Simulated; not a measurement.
# Al2O3 (R-3c): Rb_Al, q = +1, part 2 of 2

Aim: the structure, spin and electronic states of Rb_Al in Al2O3 (R-3c) with charge +1. The model is a cell of 80 host atoms with 1 Al taken out and 1 Rb put in.

Plane-wave PAW DFT, PBEsol; relaxation and single points of a defect supercell at fixed charge in a uniform background.

So far: Set-up; Relaxing the atoms, PBEsol.

## Step 3: Levels and charges at this geometry

Level of this step: plane-wave PAW DFT, PBEsol; single point of a charged defect supercell on the structure relaxed with PBEsol; PAW set soft_1.

Defect states can disperse in a cell of this size, so the energy is taken again at a 2×2×2 shifted mesh, on the relaxed structure. This run also reports how far each state near the gap is spread, and the spin density at the nuclei.

The sampling is now a 2×2×2 shifted mesh.

qp1_M1.point/input.yaml

```yaml
crystal:
  checkpoint: "../qp1_M1.relax.run"
  host: checkpoint
total_charge: 1
basis:
  ecutwfc: 420
  xc_grid: 2
hamiltonian:
  xc: pbesol
  pseudopotentials: { kind: paw, paw: { folder: soft_1 }, xc_functional: pbe }
kpoints:
  mp_grid: { grid: [2, 2, 2], shift: [0.5, 0.5, 0.5] }
magnetization:
  spin_polarized: true
  initial_magnetization: 1
  spin_locking: { lock_magnetization: hard }
scf:
  occupations: { method: fermi_dirac, width: 0.01 }
  max_iter: 60
output:
  forces: true
  eigenvalues: true
  charged_corrections:
    epsilon: [3.29, 3.29, 3.26]
    static_epsilon: [9.66, 9.66, 11.75]
    defect_position: [0.426023, 0.426023, 0.426023]
  eigenstates: { localisation: true }
  populations: true
  efg: {}
  band_densities: [{ bands: [v1, v1] }, { bands: [c1, c1] }]
  write_density: true
  write_potential: true
  volumetric_format: npy
  elf: true
checkpoint:
  read: "../qp1_M1.relax.run"
  write: "../qp1_M1.point.run"
  compress: false
  write_wavefunctions: false
  write_every: 100000
```

The run is started by

```bash
$ dft run input.yaml --threads 4 --pin off --max-ram 7536MiB --backend cpu --events-out ev --progress --plain --runs-dir out
```

Numbers of over 12 decimals in the logs are rounded to 6 here.

What it wrote:

```text
[...]
crystal.checkpoint: the structure is that of <dir>, a `relax` run, at its step 11: its result, under pbesol at a charge of 1 e; 80 atoms read, 0 with a starting moment; crystal.structure_sha256 for this input is
Rb: output.efg is read without spin–orbit coupling, which moves field gradients at and beside such atoms by some per cent and up to a factor of two; PAW files take it under magnetization.noncollinear and magnetization.spin_orbit
[...]
Crystal: 80 atoms, lattice volume = 684.717 Å³
Basis set: ecut = 420 eV, 13355 PW (Γ), exchange–correlation on 144×144×144 points (8 copies of the dense FFT grid, shifted against one another)
Bands: 275, of which v1, the nominal top of the filled ones, is band 195 counted from 1 (194 counted from 0)
Symmetry: 1 space group operations
[...]
k-points: 4 of 8 (time reversal used)
[...]
Stability of the state it starts from, as read at its close in the collinear treatment: not read negative (Ritz values of 1 − χ₀K, real part plus size of imaginary part, from 0.48 to 0.97, by its mixing steps under no symmetry); [...]
Starting moments: Σ|m| = 1 μB on 80 of 80 sites; this step starts from the density that it was given
[...]
iter 1 solved again at ethr=1.90e-5 eV; its pass at ethr=3.10e-3 eV (dr2=7.40e-2 eV) is discarded
[...]
SCF iter  13: F=-46519.486109 eV  HF=-46519.486109 eV  |F-HF|=7.08e-9  |Δ(HF+E_count)|=   2.94e-9  Δρ=8.46e-7 (↑8.46e-7 ↓4.79e-7)  dr2=8.52e-9  dr2_m=1.07e-9  M=1.000 μB ∫|m|=2.484 μB  ethr=2.47e-12  ⟨swp⟩=7.1  Hψ=10928  notcnv=0
SCF 1 converged in 13 iterations: F = -46519.486109 eV  dr2 = 8.52e-9
[...]
SCF converged after 13 iterations
[...]
Magnetization: 1.0000 μB (195.0000 up, 194.0000 down)
Absolute magnetization: 2.4838 μB (∫|ρ↑−ρ↓|, with the PAW one-centre terms)
[...]
Per-site moments (μB) at R_I (Å): [(-0.000409576, 0.782381), (0.062897, 0.888576), (-2.3144377589884815e-5, 0.765437), [... 77 left out ...]
Free energy (F): -46519.486109 eV
[...]
Internal energy: -46519.486109 eV  (E = F + TS)
E sigma→0 (E₀):  -46519.486109 eV
Entropy (-TS):   -0.000000 eV (-0.000 meV/atom)
Fermi energy:    8.042280 (↑ 8.119213, ↓ 8.039888) eV
[...]
--- Forces (eV/Å), atoms counted from 1 ---
  atom   1  Al     0.05087344    -0.07196840     0.04854751
  atom   2  Rb     0.11444803    -0.23467684    -0.16861537
  [... 15 atoms left out ...]
  atom  18  O     -0.05391692    -0.01098110    -0.04743225
  [... 1 atom left out ...]
  atom  20  O     -0.04972638     0.05745333     0.03262825
  [... 4 atoms left out ...]
  atom  25  O      0.00851722     0.05809943    -0.04635017
  atom  26  O      0.01676158     0.01625260     0.08139268
  [... 6 atoms left out ...]
  atom  33  Al    -0.08819206    -0.02783452     0.00841948
  [... 13 atoms left out ...]
  atom  47  O      0.01057623    -0.00513267    -0.03230766
  [... 1 atom left out ...]
  atom  49  O      0.00386228     0.02350934     0.03213080
  [... 3 atoms left out ...]
  atom  53  Al    -0.02722456    -0.07533344    -0.08810246
  [... 27 atoms left out ...]
  max |Σ_I F_I| component: 4.03e-5 eV/Å
--- PAW observables at the nuclei: V_zz in 10²¹ V/m², potentials from the cell's mean, atoms counted from 1 ---
  atom   1  Al V_zz =    +0.422156   η = 0.0124   by run symmetry: allowed
            electrostatic potential = -1232.102470 V   contact ρ = 10081.420010 e/Å³   contact ρ_s (e/Å³): all electrons -0.020103, valence -0.020451
  atom   2  Rb V_zz =   +20.470156   η = 0.9673   by run symmetry: allowed
[...]
atom  18  O  V_zz =    +2.557752   η = 0.9810   by run symmetry: allowed
[...]
atom  20  O  V_zz =    +8.506505   η = 0.4541   by run symmetry: allowed
[...]
atom  25  O  V_zz =    +2.810582   η = 0.7950   by run symmetry: allowed
[...]
atom  26  O  V_zz =   +10.036441   η = 0.3864   by run symmetry: allowed
[...]
atom  33  Al V_zz =    +0.948286   η = 0.4160   by run symmetry: allowed
[...]
atom  47  O  V_zz =    +2.663065   η = 0.5611   by run symmetry: allowed
[...]
atom  49  O  V_zz =    +8.141481   η = 0.4688   by run symmetry: allowed
[...]
atom  53  Al V_zz =    +0.916936   η = 0.4020   by run symmetry: allowed
[...]
F Makov-Payne    = n/a  (the rows are of the electrons' constant alone; dft place-levels tells what screens the charge)
[...]
--- Band table (eV; the first three rows and the last of 8) ---
[...]
[... further k-points left out ...]
--- Löwdin populations: 80 sites ---
  site symbol       q [e]    m [muB]
     0     Al      1.7719    -0.0023
     1     Rb      7.7264     0.0693
  [... 15 atoms left out ...]
    17      O      6.7665    -0.0786
  [... 1 atom left out ...]
    19      O      6.6344     0.4430
  [... 4 atoms left out ...]
    24      O      6.7693     0.1174
    25      O      6.6198    -0.3822
  [... 6 atoms left out ...]
    32     Al      1.7586    -0.0096
  [... 13 atoms left out ...]
    46      O      6.7688     0.1196
  [... 1 atom left out ...]
    48      O      6.6395     0.4316
  [... 3 atoms left out ...]
    52     Al      1.7572    -0.0059
  [... 27 atoms left out ...]
  spilling = 0.007879 (of n_electrons = 389.000000)
--- Band densities, each state counted as filled ---
  window                                       electrons  max residual (eV)  cut levels
  bands: [v1, v1]                    1.000000 + 1.000000             5.3e-5           0
  bands: [c1, c1]                    1.000000 + 1.000000             7.1e-5           0
```

The job ended after 2.5 min (4 threads of Arm Neoverse V2, shared host; peak memory 4 GiB; 9.2 min of CPU time).

The column dr2 measures how far the density is from self-consistency, as an energy; F and HF (Harris–Foulkes) agree once it is small.

Under PBEsol at a 2×2×2 shifted mesh the largest force component on this structure is 0.23 eV/Å, so it isn't at rest in these settings.

From eigenstates.tsv, first k-point; energies on the run's zero. The participation number counts the atoms that a state is spread over, of 80; bands count from 0.

```csv
spin,band,energy (eV),occupation,participation,largest share on,share
down,188,7.467,1.00,36.0,O58,0.06
down,189,7.546,1.00,31.0,O6,0.08
down,190,7.565,1.00,35.2,O9,0.07
down,191,7.726,1.00,21.5,O18,0.15
down,192,7.800,1.00,13.9,O47,0.18
down,193,7.885,1.00,10.1,O25,0.21
down,194,8.344,0.00,11.4,O49,0.16
down,195,8.585,0.00,7.3,O20,0.23
down,196,14.166,0.00,77.2,O38,0.02
down,197,15.623,0.00,77.2,O29,0.02
down,198,16.497,0.00,56.2,O29,0.04
up,189,7.473,1.00,39.9,O58,0.06
up,190,7.538,1.00,38.7,O9,0.05
up,191,7.625,1.00,38.4,O10,0.06
up,192,7.715,1.00,15.3,O47,0.20
up,193,7.828,1.00,8.2,O18,0.29
up,194,7.904,1.00,15.4,O47,0.14
up,195,8.488,0.00,5.1,O26,0.38
up,196,14.156,0.00,77.3,O38,0.02
up,197,15.613,0.00,77.2,O29,0.02
up,198,16.488,0.00,55.7,Rb2,0.04
up,199,16.622,0.00,43.5,Rb2,0.06
```

Under PBEsol at the first k-point of a 2×2×2 shifted mesh, the highest filled state is spin up, spread over 15 of 80 atoms, and the lowest empty one, 0.44 eV above it, is spin down, spread over 11 of 80 atoms.

Valence electrons by atom (Löwdin), nearest atoms first, with the excess over far atoms of the same element, which can also hold differences between inequivalent host sites (the log counts sites from 0):

```csv
atom,distance from the centre (Å),electrons,excess
Rb2,0.53,7.726,-
O18,2.10,6.766,-0.002
O25,2.12,6.769,0.001
O47,2.13,6.769,0.001
O20,2.31,6.634,-0.134
O49,2.31,6.639,-0.129
O26,2.35,6.620,-0.148
Al1,2.56,1.772,0.038
```

The largest moments in the atoms' spheres: O20 0.37, O49 0.36, O26 -0.32, O76 0.16, O80 0.15, O79 -0.14 μB.

Spin density in the ac plane at fractional y = 0.426, through the centre, with atoms of Rb and O and Al within 0.45 Å of it.

Ten even steps from '_' (-0.01 e/Å³) to '@' (0.23 e/Å³), each cell a mean:
```
__________________________________________________________
__________________________________________________________
__________________________________________________________
__________________________________________________________
________......____________________________________________
________::====____________________________________________
________..==**::__________________________________________
____________..**@@--______________________________________
______________==@@**..____________________________________
________________::::..____________________________________
__________________________________________________________
________________________..::..____________________________
__________________________..::..__________________________
__________________________..--::__________________________
__________________________..----..________________________
____________________________......________________________
__________________________________________________________
____________________________..____________________________
____________________________::::..________________________
__________________________..::..__________________________
____________________________..::..________________________
______________________________..__________________________
__________________________________________________________
__________________________________________________________
```
Columns run along a (10.3 Å), rows up along c (10.3 Å). Atoms in or near the plane, at fractional coordinates: Rb at (0.45, 0.44), O at (0.03, 0.22), O at (0.28, 0.13), Al at (0.42, 0.93), O at (0.02, 0.72), O at (0.23, 0.68), Al at (0.93, 0.43), O at (0.53, 0.20), O at (0.77, 0.13), Al at (0.92, 0.93), O at (0.52, 0.72), O at (0.78, 0.62).

Valence density in the ac plane at fractional y = 0.426, through the centre, with atoms of Rb and O and Al within 0.45 Å of it. It is the smooth field of the valence electrons, not physical close to the nuclei.

Values in e/Å³, 13 rows by 16 columns, each cell a mean:
```
0.2 0.1 0.1 0.4 0.5 0.2 0.1 0.1 0.2 0.1 0.2 0.4 0.4 0.2 0.1 0.1
0.2 0.2 0.1 0.3 0.6 0.4 0.2 0.1 0.2 0.2 0.1 0.3 0.7 0.4 0.2 0.1
0.4 0.1 0.3 0.5 0.3 0.2 0.3 0.6 0.3 0.1 0.1 0.2 0.3 0.3 0.4 0.7
2.5 0.5 0.5 2.5 2.0 0.3 0.3 1.9 2.5 0.5 0.2 0.6 1.0 0.4 0.3 1.8
1.4 0.8 0.2 0.9 2.0 0.6 0.2 0.5 1.8 0.9 0.2 0.6 3.3 2.2 0.3 0.4
0.1 0.2 0.1 0.1 0.2 0.4 0.6 0.4 0.2 0.2 0.1 0.1 0.7 1.3 0.5 0.1
0.1 0.1 0.2 0.3 0.2 0.5 1.8 1.7 0.8 0.1 0.2 0.3 0.2 0.2 0.2 0.1
0.2 0.2 0.2 0.5 0.5 0.2 1.0 1.8 1.7 0.4 0.2 0.6 0.7 0.3 0.1 0.1
0.2 0.1 0.1 0.2 0.4 0.3 0.2 0.5 0.7 0.3 0.1 0.2 0.5 0.3 0.2 0.3
1.3 0.2 0.1 0.3 0.4 0.2 0.3 1.0 0.8 0.2 0.1 0.3 0.4 0.2 0.4 1.4
2.9 1.0 0.2 0.8 2.6 1.1 0.3 1.4 3.4 1.0 0.2 0.8 2.7 1.1 0.2 1.0
0.4 0.5 0.2 0.3 1.8 2.2 0.4 0.2 0.7 0.8 0.2 0.3 1.9 2.2 0.4 0.1
0.1 0.1 0.1 0.2 0.2 0.4 0.3 0.1 0.1 0.1 0.1 0.2 0.2 0.4 0.3 0.1
```
Columns run along a (10.3 Å), rows up along c (10.3 Å). Atoms in or near the plane, at fractional coordinates: Rb at (0.45, 0.44), O at (0.03, 0.22), O at (0.28, 0.13), Al at (0.42, 0.93), O at (0.02, 0.72), O at (0.23, 0.68), Al at (0.93, 0.43), O at (0.53, 0.20), O at (0.77, 0.13), Al at (0.92, 0.93), O at (0.52, 0.72), O at (0.78, 0.62).

ELF in the ac plane at fractional y = 0.426, through the centre, with atoms of Rb and O and Al within 0.45 Å of it. It is the smooth field of the valence electrons, not physical close to the nuclei.

Ten even steps from '0' (0.01) to '9' (0.84), each cell a mean:
```
33101465310000121002554200001
23210478742000133102687530000
01210158863100012211489741000
10000125752122101100158741132
52002442221257631000112321367
96115898511479973001354212589
99514999961389898302799831599
99942799983158999722799983269
89961379973114899841589897215
35641024432221256631158999510
00110000025887301110013799620
10001221038989940002211145411
22102564117953894014664200000
23211588513884598203787530000
01210279841389999401699741000
10100136851015798400258741232
52000011221133223100123321367
97200255311378852002554211589
89721589972379998303899841489
99951499996248989822799984159
89972279899414899951489897215
25642026999720368751158999510
00110001489840012210013699610
10001221124521000001211135411
```
Columns run along a (10.3 Å), rows up along c (10.3 Å). Atoms in or near the plane, at fractional coordinates: Rb at (0.45, 0.44), O at (0.03, 0.22), O at (0.28, 0.13), Al at (0.42, 0.93), O at (0.02, 0.72), O at (0.23, 0.68), Al at (0.93, 0.43), O at (0.53, 0.20), O at (0.77, 0.13), Al at (0.92, 0.93), O at (0.52, 0.72), O at (0.78, 0.62).

From the caveats of place-levels on the PBEsol run of this state at a 2×2×2 shifted mesh, each cut to its opening words:

- charge +1 (1 μB): it parts from the run at its places by a charge that spreads by about 2 Å along one vector (1.4 Å or more is wide), by its potential at epsilon [3.29, 3.29, [...]
- charge +1 (1 μB): its alignment with the host at atomic sites is doubtful: the mean over the far sites moves by -0.0820 eV from their farther parts to their nearer, more than [...]
- charge +1 (1 μB): the far atoms show a dipole or second moment of the defect's charge, for which the correction takes or leaves out 0.222 eV: further moments aren't read, and [...]
- charge +1 (1 μB): its displacements don't fall off away from the defect: farther atoms stand 0.021 Å off the host's places

## Step 4: Summary of results

```yaml
charge: +1
total_moment: 1.00 μB, locked in the input
energy_gained_in_the_first_finished_relaxation_of_this_state_as_set_up: 8.74 eV, from the randomly displaced start
largest_displacement_from_the_ideal_sites: 0.53 Å
neighbours_of_rb2: O 2.15, O 2.20, O 2.20, O 2.49, O 2.49, O 2.52 Å
correction_by_place_levels_image_charge_and_alignment_pbesol: 0.35 eV
move_of_rb2_off_its_site: 0.53 Å
highest_filled_state_at_the_first_k_point: spin up, spread over 15 of 80 atoms
lowest_empty_state_at_the_first_k_point: 0.44 eV above it, spin down, spread over 11 of 80 atoms
largest_moment_in_an_atom_s_sphere: 0.37 μB on O20; 1 other comes within a tenth of that
```

What this shows: At charge +1 the cell relaxes by 8.74 eV from its start (a figure that depends in part on that start) in its first finished relaxation; after the last one (PBEsol) atoms stand up to 0.53 Å from the ideal sites; at the first k-point the highest filled state is spread over 15 of 80 atoms and the lowest empty one lies 0.44 eV above it. place-levels (PBEsol) holds charge +1 at 1 μB (lowest) and 3 μB (0.08 eV over the lowest), and puts (+1/0) at 0.37 eV above the valence top, with a gap of 6.04 eV. The energy fell by 8.738 eV from the randomly displaced start; against the sites as typed, Rb2 ends farthest off, by 0.53 Å, once the mean shift is taken out. Against a neutral run at the same places, place-levels reads the difference in charge as wide (2.05 Å where it is widest against the cell, wide from 1.36 Å); the carrier so read can be that of either run. Limits: PBEsol makes the gap too small and tends to spread out bound carriers; force components of up to 0.23 eV/Å remain in a run at the final settings.

[Logs are printed without paths, hosts, clocks, repeated set-up lines and the standing remarks that a program may print on its own settings, such as how far it seeks lower states.]

[Hosts, paths, dates, database ids (printed as entryN), source tags and the programs' standing remarks are cut or masked in the printed files.]

[A defect's name tells the site on which it was built; relaxed atoms can leave that site.]

[For some hosts the program warned that the k-mesh of the response run may be too coarse for force constants and the static dielectric constant; such warnings are not shown here.]
